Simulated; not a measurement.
**Li_Mg in LiMgVO4 (Cmcm), charge 0**

Aim: the structure, spin and electronic states of Li_Mg in LiMgVO4 (Cmcm) with charge 0. The model is a cell of 56 host atoms with 1 Mg taken out and 1 Li put in.

Program: an electronic-structure code. Level of theory: plane-wave PAW DFT, PBEsol and r2SCAN; relaxation and single points of a defect supercell. Results are calculated unless marked as measured.

## Step 1: Starting point

The cell holds 56 atoms: 9 Li, 7 Mg, 8 V and 32 O. Its edges and angles: a = 10.594 Å, b = 8.385 Å, c = 10.248 Å, α = 68.5°, β = 47.4°, γ = 64.1°. It derives from LiMgVO4 (space group Cmcm). Nearest the centre at fractional (0.250, 0.750, 0.750): Li14 at 0.00 Å, O26 at 2.08 Å, O42 at 2.08 Å, O34 at 2.12 Å, O52 at 2.12 Å, O48 at 2.12 Å, O30 at 2.12 Å, Mg9 at 3.11 Å.

Screening for the image-charge correction: ε∞ = (3.63, 3.69, 3.60), ε0 = (12.15, 8.58, 7.38), from a response run on this crystal (DFPT, PBEsol) at that run's own cell.

The cell's shortest repeat is 8.4 Å.

Spin is on, and the cell's moment is fixed at 1 μB.

## Step 2: Relaxation, PBEsol

Each atom starts 0.05 Å or so off its site in a random direction: a symmetric start keeps its symmetry, and would miss off-centre moves and Jahn–Teller distortions. Forces are taken at one point at (¼, ¼, ¼). The electron count is odd, so at least one spin is unpaired; this run locks the moment at 1 μB.

q0_M1.relax/input.yaml reads:

```yaml
crystal:
  lattice:
    - [0.0, 8.5717248, 6.22503206]
    - [5.61714234, 0.0, 6.22503206]
    - [5.61714234, 8.5717248, 0.0]
  atoms:
    - { symbol: Li, position: [0.4561773, 0.2938227, 0.2061773] }
    - { symbol: Li, position: [0.4561773, 0.2938227, 0.7061773] }
    - { symbol: Li, position: [0.9561773, 0.7938227, 0.2061773] }
    - { symbol: Li, position: [0.9561773, 0.7938227, 0.7061773] }
    - { symbol: Li, position: [0.0438227, 0.2061773, 0.2938227] }
    - { symbol: Li, position: [0.0438227, 0.2061773, 0.7938227] }
    - { symbol: Li, position: [0.5438227, 0.7061773, 0.2938227] }
    - { symbol: Li, position: [0.5438227, 0.7061773, 0.7938227] }
    - { symbol: Mg, position: [0.0, 0.5, 0.0] }
    - { symbol: Mg, position: [0.0, 0.5, 0.5] }
    - { symbol: Mg, position: [0.5, 0.0, 0.0] }
    - { symbol: Mg, position: [0.5, 0.0, 0.5] }
    - { symbol: Mg, position: [0.25, 0.75, 0.25] }
    - { symbol: Li, position: [0.25, 0.75, 0.75] }
    - { symbol: Mg, position: [0.75, 0.25, 0.25] }
    - { symbol: Mg, position: [0.75, 0.25, 0.75] }
    - { symbol: V, position: [0.30234376, 0.44765624, 0.05234376] }
    - { symbol: V, position: [0.30234376, 0.44765624, 0.55234376] }
    - { symbol: V, position: [0.80234376, 0.94765624, 0.05234376] }
    - { symbol: V, position: [0.80234376, 0.94765624, 0.55234376] }
    - { symbol: V, position: [0.19765624, 0.05234376, 0.44765624] }
    - { symbol: V, position: [0.19765624, 0.05234376, 0.94765624] }
    - { symbol: V, position: [0.69765624, 0.55234376, 0.44765624] }
    - { symbol: V, position: [0.69765624, 0.55234376, 0.94765624] }
    - { symbol: O, position: [0.35567399, 0.61446977, 0.38553023] }
    - { symbol: O, position: [0.35567399, 0.61446977, 0.88553023] }
    - { symbol: O, position: [0.85567399, 0.11446977, 0.38553023] }
    - { symbol: O, position: [0.85567399, 0.11446977, 0.88553023] }
    - { symbol: O, position: [0.25754378, 0.99245622, 0.26235582] }
    - { symbol: O, position: [0.25754378, 0.99245622, 0.76235582] }
    - { symbol: O, position: [0.75754378, 0.49245622, 0.26235582] }
    - { symbol: O, position: [0.75754378, 0.49245622, 0.76235582] }
    - { symbol: O, position: [0.24245622, 0.50754378, 0.23764418] }
    - { symbol: O, position: [0.24245622, 0.50754378, 0.73764418] }
    - { symbol: O, position: [0.74245622, 0.00754378, 0.23764418] }
    - { symbol: O, position: [0.74245622, 0.00754378, 0.73764418] }
    - { symbol: O, position: [0.36446977, 0.10567399, 0.39432601] }
    - { symbol: O, position: [0.36446977, 0.10567399, 0.89432601] }
    - { symbol: O, position: [0.86446977, 0.60567399, 0.39432601] }
    - { symbol: O, position: [0.86446977, 0.60567399, 0.89432601] }
    - { symbol: O, position: [0.14432601, 0.88553023, 0.11446977] }
    - { symbol: O, position: [0.14432601, 0.88553023, 0.61446977] }
    - { symbol: O, position: [0.64432601, 0.38553023, 0.11446977] }
    - { symbol: O, position: [0.64432601, 0.38553023, 0.61446977] }
    - { symbol: O, position: [0.48764418, 0.26235582, 0.49245622] }
    - { symbol: O, position: [0.48764418, 0.26235582, 0.99245622] }
    - { symbol: O, position: [0.98764418, 0.76235582, 0.49245622] }
    - { symbol: O, position: [0.98764418, 0.76235582, 0.99245622] }
    - { symbol: O, position: [0.01235582, 0.23764418, 0.00754378] }
    - { symbol: O, position: [0.01235582, 0.23764418, 0.50754378] }
    - { symbol: O, position: [0.51235582, 0.73764418, 0.00754378] }
    - { symbol: O, position: [0.51235582, 0.73764418, 0.50754378] }
    - { symbol: O, position: [0.13553023, 0.39432601, 0.10567399] }
    - { symbol: O, position: [0.13553023, 0.39432601, 0.60567399] }
    - { symbol: O, position: [0.63553023, 0.89432601, 0.10567399] }
    - { symbol: O, position: [0.63553023, 0.89432601, 0.60567399] }
  host:
    repeats: [1, 1, 1]
    atoms:
      - { symbol: Li, position: [0.4561773, 0.2938227, 0.2061773] }
      - { symbol: Li, position: [0.4561773, 0.2938227, 0.7061773] }
      # ... 54 more atoms of the perfect host
basis:
  ecutwfc: 420
  xc_grid: 2
hamiltonian:
  xc: pbesol
kpoints:
  mp_grid: { grid: [1, 1, 1], shift: [0.25, 0.25, 0.25] }
magnetization:
  spin_polarized: true
  initial_magnetization: 1
  spin_locking: { lock_magnetization: hard }
scf:
  occupations: { method: fixed }
  max_iter: 80
output:
  forces: true
  charged_corrections:
    epsilon: [3.63, 3.69, 3.6]
    static_epsilon: [12.15, 8.58, 7.38]
    defect_position: [0.25, 0.75, 0.75]
relax:
  f_tol: 0.02
  max_steps: 80
  random_displacement: { amplitude: 0.05, seed: 6811 }
checkpoint:
  write: "../q0_M1.relax.run"
  compress: false
  write_wavefunctions: true
  write_every: 100000
```

Started as:

```
$ dft run input.yaml --threads 4 --pin off --max-ram 7536MiB --backend cpu --events-out ev --progress --plain --runs-dir out
```

Numbers of over 12 decimals in the logs are rounded to 6 here.

Log:

```text
[... repeated set-up lines and file paths are left out, and long positions are rounded to six places ...]
Engine: dft, aarch64-unknown-linux-gnu
Pseudopotentials: kind: paw
Pseudopotential: Li, paw, valence charge 3, recommended cutoff 420 eV (normal), Li.paw
Pseudopotential: Mg, paw, valence charge 10, recommended cutoff 420 eV (normal), Mg.paw
Pseudopotential: V, paw, valence charge 13, recommended cutoff 420 eV (normal), V.paw
Pseudopotential: O, paw, valence charge 6, recommended cutoff 420 eV (normal), O.paw
Functional definition: PBEsol
  exchange = pbesol_x
  correlation = pbesol_c
Crystal: 56 atoms, lattice volume = 599.453 Å³
Basis set: ecut = 420 eV, 11639 PW (Γ), exchange–correlation on 144×120×144 points (8 copies of the dense FFT grid, shifted against one another)
Bands: 253, of which v1, the nominal top of the filled ones, is band 197 counted from 1 (196 counted from 0)
Symmetry: 1 space group operations
k-points: 1
Non-local potential: Li, projectors of the file, l = 0: 3, l = 1: 2, l = 2: 1
Non-local potential: Mg, projectors of the file, l = 0: 3, l = 1: 2, l = 2: 1
Non-local potential: V, projectors of the file, l = 0: 3, l = 1: 2, l = 2: 3, l = 3: 1
Non-local potential: O, projectors of the file, l = 0: 2, l = 1: 2, l = 2: 1
PAW form: soft (Blöchl's): semilocal exchange-correlation on the pseudo side does not see the compensation charge
PAW frozen core: Mg, regenerated for the run's functional, and the local potential with it (the file was generated under x = pbe(κ = 0.804, μ = 0.219515), c = pbe(β = 0.066725))
PAW frozen core: V, regenerated for the run's functional, and the local potential with it (the file was generated under x = pbe(κ = 0.804, μ = 0.219515), c = pbe(β = 0.066725))
PAW frozen core: O, regenerated for the run's functional, and the local potential with it (the file was generated under x = pbe(κ = 0.804, μ = 0.219515), c = pbe(β = 0.066725))
PAW one-centre angular grid: Li, 110 points (default); XC on 64 Gauss nodes
PAW one-centre angular grid: Mg, 110 points (default); XC on 64 Gauss nodes
PAW one-centre angular grid: V, 590 points (default); XC on 64 Gauss nodes
PAW one-centre angular grid: O, 110 points (default); XC on 64 Gauss nodes
Initial density: superposition of atomic densities (chi_scale 0.1, normalization cell, long waves kept (reshape's long-wave potential 0.22 eV rms))
Starting moments: Σ|m| = 1 μB on 56 of 56 sites
Initial wavefunctions: pseudopotential atomic-orbital guess
Functional: x = pbesol(κ = 0.804, μ = 0.123457), c = pbesol(β = 0.046)
SCF iter   1: F=—  HF=-56306.892921 eV  |F-HF|=—  |Δ(HF+E_count)|=         —  Δρ=4.90e-2 (↑4.56e-2 ↓4.90e-2)  dr2=6.45e1  dr2_m=1.08e-1  M=1.000 μB ∫|m|=1.034 μB  β_m=0.30  ethr=3.10e-3  ⟨swp⟩=4.0  Hψ=1272  notcnv=0  defer=100
preconditioner: auto → Resta (q_TF=auto, 2.543 Å⁻¹)  ε∞=5.7  [insulator: Δε(μ)=0.212 eV  Ē_g=11.160 eV  n_scr=174 (ndim 8)  ℏωp=24.2 eV  f_vac=0.000  ε∞_Penn≈5.7]
spin=Collinear: Resta preconditioning applied to the charge; magnetization (m = ρ↑ − ρ↓) channel mixes plain (no charge-response kernel on spin).
SCF iter   2: F=—  HF=-56299.787493 eV  |F-HF|=—  |Δ(HF+E_count)|=    7.11e0  Δρ=2.76e-2 (↑2.75e-2 ↓2.76e-2)  dr2=1.51e1  dr2_m=5.88e-2  M=1.000 μB ∫|m|=1.066 μB  β_m=0.31  ethr=3.10e-3  ⟨swp⟩=3.0  Hψ=857  notcnv=0  defer=100
SCF iter   3: F=—  HF=-56297.961456 eV  |F-HF|=—  |Δ(HF+E_count)|=    1.83e0  Δρ=1.84e-2 (↑1.70e-2 ↓1.84e-2)  dr2=6.65e0  dr2_m=4.31e-2  M=1.000 μB ∫|m|=1.094 μB  β_m=0.43  ethr=3.10e-3  ⟨swp⟩=2.0  Hψ=616  notcnv=0  defer=103
SCF iter   4: F=—  HF=-56297.073614 eV  |F-HF|=—  |Δ(HF+E_count)|=   8.88e-1  Δρ=1.28e-2 (↑6.65e-3 ↓1.28e-2)  dr2=2.18e0  dr2_m=1.08e-1  M=1.000 μB ∫|m|=1.222 μB  β_m=0.42  ethr=1.69e-3  ⟨swp⟩=2.5  Hψ=775  notcnv=0  defer=103
SCF iter   5: F=—  HF=-56296.963119 eV  |F-HF|=—  |Δ(HF+E_count)|=   1.10e-1  Δρ=5.38e-3 (↑3.77e-3 ↓5.38e-3)  dr2=4.49e-1  dr2_m=1.27e-2  M=1.000 μB ∫|m|=1.222 μB  β_m=0.48  ethr=5.54e-4  ⟨swp⟩=2.0  Hψ=550  notcnv=0  defer=98
SCF iter   6: F=—  HF=-56296.982712 eV  |F-HF|=—  |Δ(HF+E_count)|=   1.96e-2  Δρ=2.34e-3 (↑2.24e-3 ↓2.34e-3)  dr2=1.33e-1  dr2_m=1.32e-3  M=1.000 μB ∫|m|=1.252 μB  β_m=0.48  ethr=1.14e-4  ⟨swp⟩=2.5  Hψ=604  notcnv=0  defer=109
SCF iter   7: F=—  HF=-56296.988221 eV  |F-HF|=—  |Δ(HF+E_count)|=   5.51e-3  Δρ=1.27e-3 (↑1.10e-3 ↓1.27e-3)  dr2=3.46e-2  dr2_m=6.24e-4  M=1.000 μB ∫|m|=1.269 μB  β_m=0.52  ethr=3.39e-5  ⟨swp⟩=3.0  Hψ=608  notcnv=0  defer=109
SCF iter   8: F=—  HF=-56296.993370 eV  |F-HF|=—  |Δ(HF+E_count)|=   5.15e-3  Δρ=6.91e-4 (↑5.73e-4 ↓6.91e-4)  dr2=8.66e-3  dr2_m=1.25e-4  M=1.000 μB ∫|m|=1.278 μB  β_m=0.50  ethr=8.79e-6  ⟨swp⟩=3.0  Hψ=607  notcnv=0  defer=109
SCF iter   9: F=—  HF=-56296.995399 eV  |F-HF|=—  |Δ(HF+E_count)|=   2.03e-3  Δρ=4.05e-4 (↑3.23e-4 ↓4.05e-4)  dr2=3.35e-3  dr2_m=5.34e-5  M=1.000 μB ∫|m|=1.283 μB  β_m=0.51  ethr=2.20e-6  ⟨swp⟩=2.5  Hψ=632  notcnv=0  defer=109
SCF iter  10: F=—  HF=-56296.995690 eV  |F-HF|=—  |Δ(HF+E_count)|=   2.91e-4  Δρ=2.58e-4 (↑1.40e-4 ↓2.58e-4)  dr2=8.61e-4  dr2_m=4.52e-5  M=1.000 μB ∫|m|=1.284 μB  β_m=0.47  ethr=8.54e-7  ⟨swp⟩=2.0  Hψ=607  notcnv=0  defer=109
SCF iter  11: F=—  HF=-56296.995771 eV  |F-HF|=—  |Δ(HF+E_count)|=   8.09e-5  Δρ=1.47e-4 (↑1.10e-4 ↓1.47e-4)  dr2=4.05e-4  dr2_m=8.44e-6  M=1.000 μB ∫|m|=1.284 μB  β_m=0.40  ethr=2.19e-7  ⟨swp⟩=2.0  Hψ=612  notcnv=0  defer=109
SCF iter  12: F=—  HF=-56296.995775 eV  |F-HF|=—  |Δ(HF+E_count)|=   4.16e-6  Δρ=3.86e-5 (↑3.28e-5 ↓3.86e-5)  dr2=2.36e-5  dr2_m=1.48e-6  M=1.000 μB ∫|m|=1.285 μB  β_m=0.57  ethr=1.03e-7  ⟨swp⟩=2.0  Hψ=601  notcnv=0  defer=109
SCF iter  13: F=—  HF=-56296.995789 eV  |F-HF|=—  |Δ(HF+E_count)|=   1.39e-5  Δρ=3.20e-5 (↑2.32e-5 ↓3.20e-5)  dr2=1.86e-5  dr2_m=5.03e-7  M=1.000 μB ∫|m|=1.285 μB  β_m=0.52  ethr=2.54e-9  ⟨swp⟩=3.0  Hψ=1228  notcnv=0
SCF iter  14: F=—  HF=-56296.995790 eV  |F-HF|=—  |Δ(HF+E_count)|=   1.15e-6  Δρ=3.24e-5 (↑1.72e-5 ↓3.24e-5)  dr2=1.51e-5  dr2_m=7.27e-7  M=1.000 μB ∫|m|=1.285 μB  β_m=0.45  ethr=4.72e-9  ⟨swp⟩=2.0  Hψ=639  notcnv=0  defer=109
SCF iter  15: F=—  HF=-56296.995790 eV  |F-HF|=—  |Δ(HF+E_count)|=   2.64e-7  Δρ=1.40e-5 (↑9.10e-6 ↓1.40e-5)  dr2=3.48e-6  dr2_m=1.09e-7  M=1.000 μB ∫|m|=1.285 μB  β_m=0.42  ethr=2.54e-9  ⟨swp⟩=2.0  Hψ=1148  notcnv=0
SCF iter  16: F=-56296.995789 eV  HF=-56296.995790 eV  |F-HF|=2.73e-7  |Δ(HF+E_count)|=   6.15e-8  Δρ=5.37e-6 (↑4.01e-6 ↓5.37e-6)  dr2=6.36e-7  dr2_m=1.50e-8  M=1.000 μB ∫|m|=1.285 μB  ethr=8.86e-10  ⟨swp⟩=2.0  Hψ=907  notcnv=0
SCF 1 converged in 16 iterations: F = -56296.995789 eV  dr2 = 6.36e-7
[...]
relax step   4: F+E_penalty+E_count = -56298.37465953 eV  Δ(F+E_penalty+E_count) = -1.991e-1 eV  max|allowed force component| = 3.317e-1 eV/Å  Δτ_max = 0.2000 Å  (9 SCF iters, dr2 threshold 2.77e-5 eV, accepted)
relax step   5: F+E_penalty+E_count = -56298.41114335 eV  Δ(F+E_penalty+E_count) = -3.648e-2 eV  max|allowed force component| = 5.537e-2 eV/Å  Δτ_max = 0.0548 Å  (10 SCF iters, dr2 threshold 1.10e-5 eV, accepted)
relax step   6: F+E_penalty+E_count = -56298.41249433 eV  Δ(F+E_penalty+E_count) = -1.351e-3 eV  max|allowed force component| = 4.570e-2 eV/Å  Δτ_max = 0.0310 Å  (12 SCF iters, accepted)
SCF iter   1: F=—  HF=-56298.413583 eV  |F-HF|=—  |Δ(HF+E_count)|=         —  Δρ=4.96e-4 (↑3.80e-4 ↓4.96e-4)  dr2=3.22e-3  dr2_m=8.23e-5  M=1.000 μB ∫|m|=1.280 μB  β_m=0.30  ethr=7.01e-6  ⟨swp⟩=5.0  Hψ=908  notcnv=0  defer=109
SCF iter   2: F=—  HF=-56298.413394 eV  |F-HF|=—  |Δ(HF+E_count)|=   1.90e-4  Δρ=3.05e-4 (↑2.55e-4 ↓3.05e-4)  dr2=1.09e-3  dr2_m=2.22e-5  M=1.000 μB ∫|m|=1.279 μB  β_m=0.38  ethr=8.20e-7  ⟨swp⟩=1.0  Hψ=526  notcnv=0  defer=108
SCF iter   3: F=—  HF=-56298.413375 eV  |F-HF|=—  |Δ(HF+E_count)|=   1.82e-5  Δρ=2.31e-4 (↑1.73e-4 ↓2.31e-4)  dr2=6.69e-4  dr2_m=2.24e-5  M=1.000 μB ∫|m|=1.279 μB  β_m=0.52  ethr=2.77e-7  ⟨swp⟩=2.0  Hψ=420  notcnv=0  defer=96
SCF iter   4: F=—  HF=-56298.413404 eV  |F-HF|=—  |Δ(HF+E_count)|=   2.89e-5  Δρ=1.98e-4 (↑9.01e-5 ↓1.98e-4)  dr2=5.56e-4  dr2_m=2.79e-5  M=1.000 μB ∫|m|=1.279 μB  β_m=0.45  ethr=1.70e-7  ⟨swp⟩=2.0  Hψ=743  notcnv=0  defer=96
SCF iter   5: F=—  HF=-56298.413354 eV  |F-HF|=—  |Δ(HF+E_count)|=   4.99e-5  Δρ=3.86e-5 (↑3.48e-5 ↓3.86e-5)  dr2=3.40e-5  dr2_m=2.45e-7  M=1.000 μB ∫|m|=1.279 μB  β_m=0.41  ethr=1.41e-7  ⟨swp⟩=2.0  Hψ=587  notcnv=0  defer=96
SCF iter   6: F=—  HF=-56298.414151 eV  |F-HF|=—  |Δ(HF+E_count)|=   7.97e-4  Δρ=2.19e-5 (↑1.91e-5 ↓2.19e-5)  dr2=6.85e-6  dr2_m=1.39e-7  M=1.000 μB ∫|m|=1.279 μB  β_m=0.63  ethr=8.66e-9  ⟨swp⟩=2.0  Hψ=599  notcnv=0  defer=96
SCF iter   7: F=—  HF=-56298.414154 eV  |F-HF|=—  |Δ(HF+E_count)|=   3.07e-6  Δρ=1.44e-5 (↑1.31e-5 ↓1.44e-5)  dr2=4.97e-6  dr2_m=2.60e-8  M=1.000 μB ∫|m|=1.279 μB  β_m=0.52  ethr=1.74e-9  ⟨swp⟩=2.0  Hψ=770  notcnv=0  defer=96
SCF iter   8: F=—  HF=-56298.414154 eV  |F-HF|=—  |Δ(HF+E_count)|=   2.44e-7  Δρ=3.21e-6 (↑3.02e-6 ↓3.21e-6)  dr2=2.07e-7  dr2_m=2.79e-9  M=1.000 μB ∫|m|=1.279 μB  β_m=0.64  ethr=1.26e-9  ⟨swp⟩=2.0  Hψ=601  notcnv=0  defer=96
SCF iter   9: F=—  HF=-56298.414154 eV  |F-HF|=—  |Δ(HF+E_count)|=   1.50e-7  Δρ=3.08e-6 (↑2.72e-6 ↓3.08e-6)  dr2=2.09e-7  dr2_m=1.24e-9  M=1.000 μB ∫|m|=1.279 μB  β_m=0.64  ethr=2.54e-11  ⟨swp⟩=3.0  Hψ=1243  notcnv=0
iter 10 did not close the SCF: its close was put off for a magnetic moment that had not settled (scf_convergence_deferred on its scf_iter line)
SCF iter  10: F=-56298.414154 eV  HF=-56298.414154 eV  |F-HF|=3.94e-8  |Δ(HF+E_count)|=  2.91e-10  Δρ=1.85e-6 (↑1.65e-6 ↓1.85e-6)  dr2=7.34e-8  dr2_m=5.31e-10  M=1.000 μB ∫|m|=1.279 μB  β_m=0.60  ethr=2.54e-11  ⟨swp⟩=2.0  Hψ=1227  notcnv=0
SCF iter  11: F=-56298.414154 eV  HF=-56298.414154 eV  |F-HF|=1.31e-8  |Δ(HF+E_count)|=   9.43e-9  Δρ=1.06e-6 (↑8.54e-7 ↓1.06e-6)  dr2=2.22e-8  dr2_m=2.56e-10  M=1.000 μB ∫|m|=1.279 μB  ethr=1.87e-11  ⟨swp⟩=1.0  Hψ=1115  notcnv=0
SCF 7 converged in 11 iterations: F = -56298.414154 eV  dr2 = 2.22e-8
relax step   7: F+E_penalty+E_count = -56298.41415403 eV  Δ(F+E_penalty+E_count) = -1.660e-3 eV  max|allowed force component| = 1.162e-2 eV/Å  Δτ_max = 0.0197 Å  (11 SCF iters, accepted)
NSCF: frozen V_eff on 1 k-points
the band table was solved once a step of the walk had ended and its energy, with any forces and stress, was formed, with the checks that follow a solve (2086 applications of the Hamiltonian). They found nothing against the state; [...]
SCF converged after 11 iterations
Stability checked in part: among states of this total moment the steps that led to this state did not find it unstable. No probe was made; neither looks for a lower state of another moment (fixed_total_moment; see scf.lower_state_search)
Magnetization: 1.0000 μB (197.0000 up, 196.0000 down)
Absolute magnetization: 1.2803 μB (∫|ρ↑−ρ↓|, with the PAW one-centre terms)
Spin contamination: 0.0037 ħ² per cell (⟨S²⟩ above its minimum at these occupations)
Per-site moments (μB) at R_I (Å): [(-0.000152638, 0.790424), (-0.000271233, 0.794589), (-0.000264606, 0.793778), [... 53 left out ...]
Free energy (F): -56298.414154 eV
Harris-Foulkes:  -56298.414154 eV  (|F-HF|=1.31e-8)
Internal energy: -56298.414154 eV  (E = F + TS)
E sigma→0 (E₀):  -56298.414154 eV
Fermi energy:    4.955300 (↑ 4.938531, ↓ 4.955300) eV
--- Per-component energies (eV) ---
  E_band       = -5654.257415
  E_kinetic    = 9031.553411
  E_local      = -35260.223956  (includes V_loc(G=0)·N_el)
  E_nonlocal   = 1525.421845
  E_hartree    = 13364.401674
  E_xc         = -3670.314903
  E_vxc        = -4703.230974  (∫ρ·V_xc dr)
  E_paw        = -15688.233051  (= ΣΔE_a)
  E_vpaw       = -2976.663862  (= ΣTr[D̂ρ^β])
  E_aug_tail   = 0.080979  (compensation charges beyond the density's cutoff)
  E_ewald      = -25603.838835
  E_core_change = 2.738682  (= ΣΔE_core)
  E_smearing   = -0.000000  (= −TS)
  E_closure    = 0.000000  (closes the sum)
  Σ components = -56298.414154   (vs F -56298.414154, Δ=0.00e0)
--- Forces (eV/Å), atoms counted from 1 ---
  atom   1  Li     0.00030532     0.00056095     0.00074562
  atom   2  Li    -0.00041421     0.00195272     0.00009520
  [... 5 atoms left out ...]
  atom   8  Li    -0.00019374     0.00079637     0.00167463
  atom   9  Mg    -0.00030103    -0.00800897     0.00203401
  [... 2 atoms left out ...]
  atom  12  Mg     0.00088707     0.00765243    -0.00597085
  [... 1 atom left out ...]
  atom  14  Li    -0.00085283     0.00252923     0.00057975
  [... 11 atoms left out ...]
  atom  26  O     -0.00045031    -0.00531758     0.00141537
  [... 3 atoms left out ...]
  atom  30  O     -0.00700681    -0.00541753     0.00221087
  [... 3 atoms left out ...]
  atom  34  O      0.00122930    -0.00073793    -0.00086787
  [... 7 atoms left out ...]
  atom  42  O     -0.00180625     0.00024595     0.00591097
  [... 5 atoms left out ...]
  atom  48  O      0.00364320    -0.00129394    -0.00105597
  [... 3 atoms left out ...]
  atom  52  O      0.00124073    -0.00610340     0.00115874
  [... 4 atoms left out ...]
  max |Σ_I F_I| component: 2.67e-5 eV/Å
--- Band table (eV) ---
  k-point 0 ↑: bands = ["-66.9588", "-66.9470", "-66.9240", "-66.8899", [... 245 left out ...] "14.9770", "15.0722", "15.3172", "15.5146"]
  k-point 0 ↓: bands = ["-66.9592", "-66.9473", "-66.9241", "-66.8900", [... 245 left out ...] "14.9897", "15.0860", "15.3319", "15.5262"]
--- Relaxed structure (7 steps of the walk, 7 accepted, 0 SCFs on fresh bases) ---
  F+E_penalty+E_count = -56298.41415403 eV   max|allowed force component| = 1.162e-2 eV/Å
  atoms:
    - { symbol: Li, position: [0.455031, 0.290225, 0.208737] }
    - { symbol: Li, position: [0.452841, 0.294316, 0.707774] }
    [... 5 atoms left out ...]
    - { symbol: Li, position: [0.543923, 0.708236, 0.791919] }
    - { symbol: Mg, position: [0.002950, 0.500344, -0.001402] }
    [... 2 atoms left out ...]
    - { symbol: Mg, position: [0.497380, -0.001932, 0.501458] }
    [... 1 atom left out ...]
    - { symbol: Li, position: [0.250003, 0.749281, 0.750116] }
    [... 11 atoms left out ...]
    - { symbol: O, position: [0.360309, 0.612529, 0.885564] }
    [... 3 atoms left out ...]
    - { symbol: O, position: [0.259233, 1.000757, 0.761478] }
    [... 3 atoms left out ...]
    - { symbol: O, position: [0.241099, 0.497693, 0.738632] }
    [... 7 atoms left out ...]
    - { symbol: O, position: [0.139899, 0.885908, 0.614621] }
    [... 5 atoms left out ...]
    - { symbol: O, position: [0.978521, 0.760090, 1.001931] }
    [... 3 atoms left out ...]
    - { symbol: O, position: [0.521886, 0.738230, 0.498206] }
    [... 4 atoms left out ...]
```

The job ended after 2.2 min (4 threads of Arm Neoverse V1, shared host; peak memory 2 GiB; 8.8 min of CPU time).

(Part 1 of 3 ends here.)

[Logs are printed without paths, hosts, clocks, repeated set-up lines and the standing remarks that a program may print on its own settings, such as how far it seeks lower states.]

[Hosts, paths, dates, database ids (printed as entryN), source tags and the programs' standing remarks are cut or masked in the printed files.]

[A defect's name tells the site on which it was built; relaxed atoms can leave that site.]

[For some hosts the program warned that the k-mesh of the response run may be too coarse for force constants and the static dielectric constant; such warnings are not shown here.]
